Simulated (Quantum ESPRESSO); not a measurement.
# Bands by layer and vacuum level of bilayer T-SnSe2

How far below the vacuum do the levels of bilayer T-SnSe2 lie, and where along the normal do they sit?

Main program and level: Quantum ESPRESSO 7.5; DFT, PBEsol, plane waves, ultrasoft GBRV pseudopotentials, scalar-relativistic, in the first sound run; inputs show where later runs differ.

### 1. The structure

Symmetry: P-3m1, No. 164, trigonal system. Conventional cell: a = 3.811 Å, b = 3.811 Å, c = 6.136 Å, α = 90.00°, β = 90.00°, γ = 120.00°. Nearest to Sn lie 6 Se at 2.68 Å. Se has 3 Sn at 2.68 Å nearest. Farther neighbours and most contacts between anions are not listed.

### 2. The crystal that the slab is cut from: self-consistent run

The crystal itself, as given and without relaxation, is the reference for what the surface changes.

File scf.in:

```
&control
  calculation = 'scf'
  prefix = 'pes'
  outdir = './tmp'
  pseudo_dir = './pp'
  tprnfor = .true.
  tstress = .true.
/
&system
  ibrav = 0
  nat = 3
  ntyp = 2
  ecutwfc = 40.0
  ecutrho = 200.0
  occupations = 'smearing'
  nbnd = 25
  smearing = 'fd'
  degauss = 0.00147
/
&electrons
  conv_thr = 1.8e-08
  mixing_beta = 0.5
  electron_maxstep = 120
/
ATOMIC_SPECIES
Sn 118.7100 sn_pbesol_v1.4.uspp.F.UPF
Se 78.9710 se_pbesol_v1.uspp.F.UPF
CELL_PARAMETERS angstrom
 3.811000000 0.000000000 0.000000000
 -1.905500000 3.300422814 0.000000000
 0.000000000 0.000000000 6.136000000
ATOMIC_POSITIONS crystal
Sn 0.000000000 0.000000000 0.000000000
Se 0.666666667 0.333333333 0.751000000
Se 0.333333333 0.666666667 0.249000000
K_POINTS automatic
12 12 6 0 0 0
```

Command:

```console
OMP_NUM_THREADS=1 mpirun -n 4 pw.x -nk 4 -in scf.in > scf.out
```

The log of the run:

```text
Program PWSCF v.7.5 starts

     This program is part of the open-source Quantum ESPRESSO suite
     for quantum simulation of materials; please cite
         "P. Giannozzi et al., J. Phys.:Condens. Matter 21 395502 (2009);
         "P. Giannozzi et al., J. Phys.:Condens. Matter 29 465901 (2017);
         "P. Giannozzi et al., J. Chem. Phys. 152 154105 (2020);
          URL
     in publications or presentations arising from this work. More details at

     Parallel version (MPI & OpenMP), running on       4 processor cores
     Number of MPI processes:                 4
     Threads/MPI process:                     1

     MPI processes distributed on     1 nodes
     171256 MiB available memory on the printing compute node when the environment starts

     Current dimensions of program PWSCF are:
     Max number of different atomic species (ntypx) = 10
     Max number of k-points (npk) =  40000
     Max angular momentum in pseudopotentials (lmaxx) =  4
     Message from routine setup:
     using ibrav=0 with symmetry is DISCOURAGED, use correct ibrav instead

     K-points division:     npool     =       4
     Subspace diagonalization in iterative solution of the eigenvalue problem:
     a serial algorithm will be used

     G-vector sticks info
     --------------------
     sticks:   dense  smooth     PW     G-vecs:    dense   smooth      PW
     Sum         721     583    163                24869    17837    2923

     Using Slab Decomposition

     bravais-lattice index     =            0
     lattice parameter (alat)  =       7.2017  a.u.
     unit-cell volume          =     520.8234 (a.u.)^3
     number of atoms/cell      =            3
     number of atomic types    =            2
     number of electrons       =        26.00
     number of Kohn-Sham states=           25
     kinetic-energy cutoff     =      40.0000  Ry
     charge density cutoff     =     200.0000  Ry
     scf convergence threshold =      1.8E-08
     mixing beta               =       0.5000
     number of iterations used =            8  plain     mixing
     Exchange-correlation= SLA  PW   PSX  PSC
                           (   1   4  10   8   0   0   0)

     celldm(1)=   7.201746  celldm(2)=   0.000000  celldm(3)=   0.000000
     celldm(4)=   0.000000  celldm(5)=   0.000000  celldm(6)=   0.000000

     crystal axes: (cart. coord. in units of alat)
               a(1) = (   1.000000   0.000000   0.000000 )
               a(2) = (  -0.500000   0.866025   0.000000 )
               a(3) = (   0.000000   0.000000   1.610076 )

     reciprocal axes: (cart. coord. in units 2 pi/alat)
               b(1) = (  1.000000  0.577350 -0.000000 )
               b(2) = (  0.000000  1.154701  0.000000 )
               b(3) = (  0.000000 -0.000000  0.621089 )

     PseudoPot. # 1 for Sn read from file:
     ./pp/sn_pbesol_v1.4.uspp.F.UPF
     Pseudo is Ultrasoft + core correction, Zval = 14.0
     Generated by new atomic code, or converted to UPF format
     Using radial grid of  891 points,  6 beta functions with:
                l(1) =   0
                l(2) =   0
                l(3) =   1
                l(4) =   1
                l(5) =   2
                l(6) =   2
     Q(r) pseudized with  8 coefficients,  rinner =    1.350   1.350   1.350
                                                       1.350   1.350

     PseudoPot. # 2 for Se read from file:
     ./pp/se_pbesol_v1.uspp.F.UPF
     Pseudo is Ultrasoft + core correction, Zval =  6.0
     Generated by new atomic code, or converted to UPF format
     Using radial grid of  877 points,  6 beta functions with:
                l(1) =   0
                l(2) =   0
                l(3) =   1
                l(4) =   1
                l(5) =   2
                l(6) =   2
     Q(r) pseudized with  8 coefficients,  rinner =    1.300   1.300   1.300
                                                       1.300   1.300

     atomic species   valence    mass     pseudopotential
     Sn               14.00   118.71000     Sn( 1.00)
     Se                6.00    78.97100     Se( 1.00)

     12 Sym. Ops., with inversion, found

   Cartesian axes

     site n.     atom                  positions (alat units)
         1        Sn     tau(   1) = (   0.0000000   0.0000000   0.0000000  )
         2        Se     tau(   2) = (   0.5000000   0.2886751   1.2091671  )
         3        Se     tau(   3) = (  -0.0000000   0.5773503   0.4009089  )

     number of k points=   100  Fermi-Dirac smearing, width (Ry)=  0.0015

     Number of k-points >= 100: set verbosity='high' to print them.

     Dense  grid:    24869 G-vectors     FFT dimensions: (  36,  36,  54)

     Smooth grid:    17837 G-vectors     FFT dimensions: (  30,  30,  48)

     Estimated max dynamical RAM per process >      61.23 MB

     Estimated total dynamical RAM >     226.72 MB

     Initial potential from superposition of free atoms

     starting charge      24.9998, renormalised to      26.0000
     Starting wfcs are   17 randomized atomic wfcs +    8 random wfcs

     total cpu time spent up to now is        1.2 secs

     per-process dynamical memory:    46.7 Mb

     Self-consistent Calculation

     iteration #  1     ecut=    40.00 Ry     beta= 0.50
     Davidson diagonalization with overlap
     ethr =  1.00E-02,  avg # of iterations =  7.6

     total cpu time spent up to now is        2.7 secs

     total energy              =    -245.45331528 Ry
     estimated scf accuracy    <       0.49938546 Ry

     iteration #  2     ecut=    40.00 Ry     beta= 0.50
     Davidson diagonalization with overlap
     ethr =  1.92E-03,  avg # of iterations =  2.0

     total cpu time spent up to now is        3.6 secs

     total energy              =    -245.57017572 Ry
     estimated scf accuracy    <       0.07301095 Ry

     iteration #  3     ecut=    40.00 Ry     beta= 0.50
     Davidson diagonalization with overlap
     ethr =  2.81E-04,  avg # of iterations =  2.5

     total cpu time spent up to now is        4.5 secs

     total energy              =    -245.58724664 Ry
     estimated scf accuracy    <       0.01131532 Ry

     iteration #  4     ecut=    40.00 Ry     beta= 0.50
     Davidson diagonalization with overlap
     ethr =  4.35E-05,  avg # of iterations =  4.1

     total cpu time spent up to now is        5.5 secs

     total energy              =    -245.58906066 Ry
     estimated scf accuracy    <       0.00094993 Ry

     iteration #  5     ecut=    40.00 Ry     beta= 0.50
     Davidson diagonalization with overlap
     ethr =  3.65E-06,  avg # of iterations =  6.0

     total cpu time spent up to now is        6.7 secs

     total energy              =    -245.58918072 Ry
     estimated scf accuracy    <       0.00001798 Ry

     iteration #  6     ecut=    40.00 Ry     beta= 0.50
     Davidson diagonalization with overlap
     ethr =  6.92E-08,  avg # of iterations =  7.0

     total cpu time spent up to now is        8.2 secs

     total energy              =    -245.58922707 Ry
     estimated scf accuracy    <       0.00000085 Ry

     iteration #  7     ecut=    40.00 Ry     beta= 0.50
     Davidson diagonalization with overlap
     ethr =  3.28E-09,  avg # of iterations =  6.6

     total cpu time spent up to now is        9.6 secs

     total energy              =    -245.58922784 Ry
     estimated scf accuracy    <       0.00000003 Ry

     iteration #  8     ecut=    40.00 Ry     beta= 0.50
     Davidson diagonalization with overlap
     ethr =  1.29E-10,  avg # of iterations =  6.2

     total cpu time spent up to now is       11.1 secs

     End of self-consistent calculation

     Number of k-points >= 100: set verbosity='high' to print the bands.

     the Fermi energy is     6.8858 ev

!    total energy              =    -245.58922788 Ry
     estimated scf accuracy    <          1.8E-09 Ry
     smearing contrib. (-TS)   =      -0.00000000 Ry
     internal energy E=F+TS    =    -245.58922788 Ry

     The total energy is F=E-TS. E is the sum of the following terms:
     one-electron contribution =     -93.76201987 Ry
     hartree contribution      =      61.83416216 Ry
     xc contribution           =    -101.48754284 Ry
     ewald contribution        =    -112.17382734 Ry

     convergence has been achieved in   8 iterations

     Forces acting on atoms (cartesian axes, Ry/au):

     atom    1 type  1   force =     0.00000000    0.00000000    0.00000000
     atom    2 type  2   force =    -0.00000000   -0.00000000   -0.02382690
     atom    3 type  2   force =    -0.00000000   -0.00000000    0.02382690

     Total force =     0.033696     Total SCF correction =     0.000044

     Computing stress (Cartesian axis) and pressure

          total   stress  (Ry/bohr**3)                   (kbar)     P=       24.91
   0.00012679   0.00000000   0.00000000           18.65        0.00        0.00
   0.00000000   0.00012679   0.00000000            0.00       18.65        0.00
   0.00000000   0.00000000   0.00025451            0.00        0.00       37.44

     XML data file, charge density, pseudopotentials, collected wavefunctions

     Called by init_run:

     Called by electrons:

     Called by c_bands:

     Called by *egterg:

     Called by h_psi:
                                        0.00s GPU  (    1261 calls)

     General routines

     Parallel routines

=------------------------------------------------------------------------------=
   JOB DONE.
=------------------------------------------------------------------------------=
```

Run time: 12 s. Hardware: 4 MPI ranks of Intel Xeon 6975P-C (Granite Rapids), shared host.

This step gave:

| Property | Result |
| --- | --- |
| free energy | -3341.4117 eV |
| Fermi energy | 6.886 eV |
| pressure | 2.491 GPa |
| gap on the k-mesh | 0.6362 eV |

At this level the gap is 0.64 eV on the k-mesh of the self-consistent run, which can miss the band edges.

[end of part 1 of 8]

[Logs are printed without paths, hosts, clocks, repeated set-up lines and the standing remarks that a program may print on its own settings, such as how far it seeks lower states.]

[Hosts, paths, dates, database ids (printed as entryN), source tags and the programs' standing remarks are cut or masked in the printed files.]

[Maps of the electrostatic potential energy from the unnamed code leave out the sawtooth potential of an applied field or a dipole correction, so their vacuum need not be flat; work functions include it.]
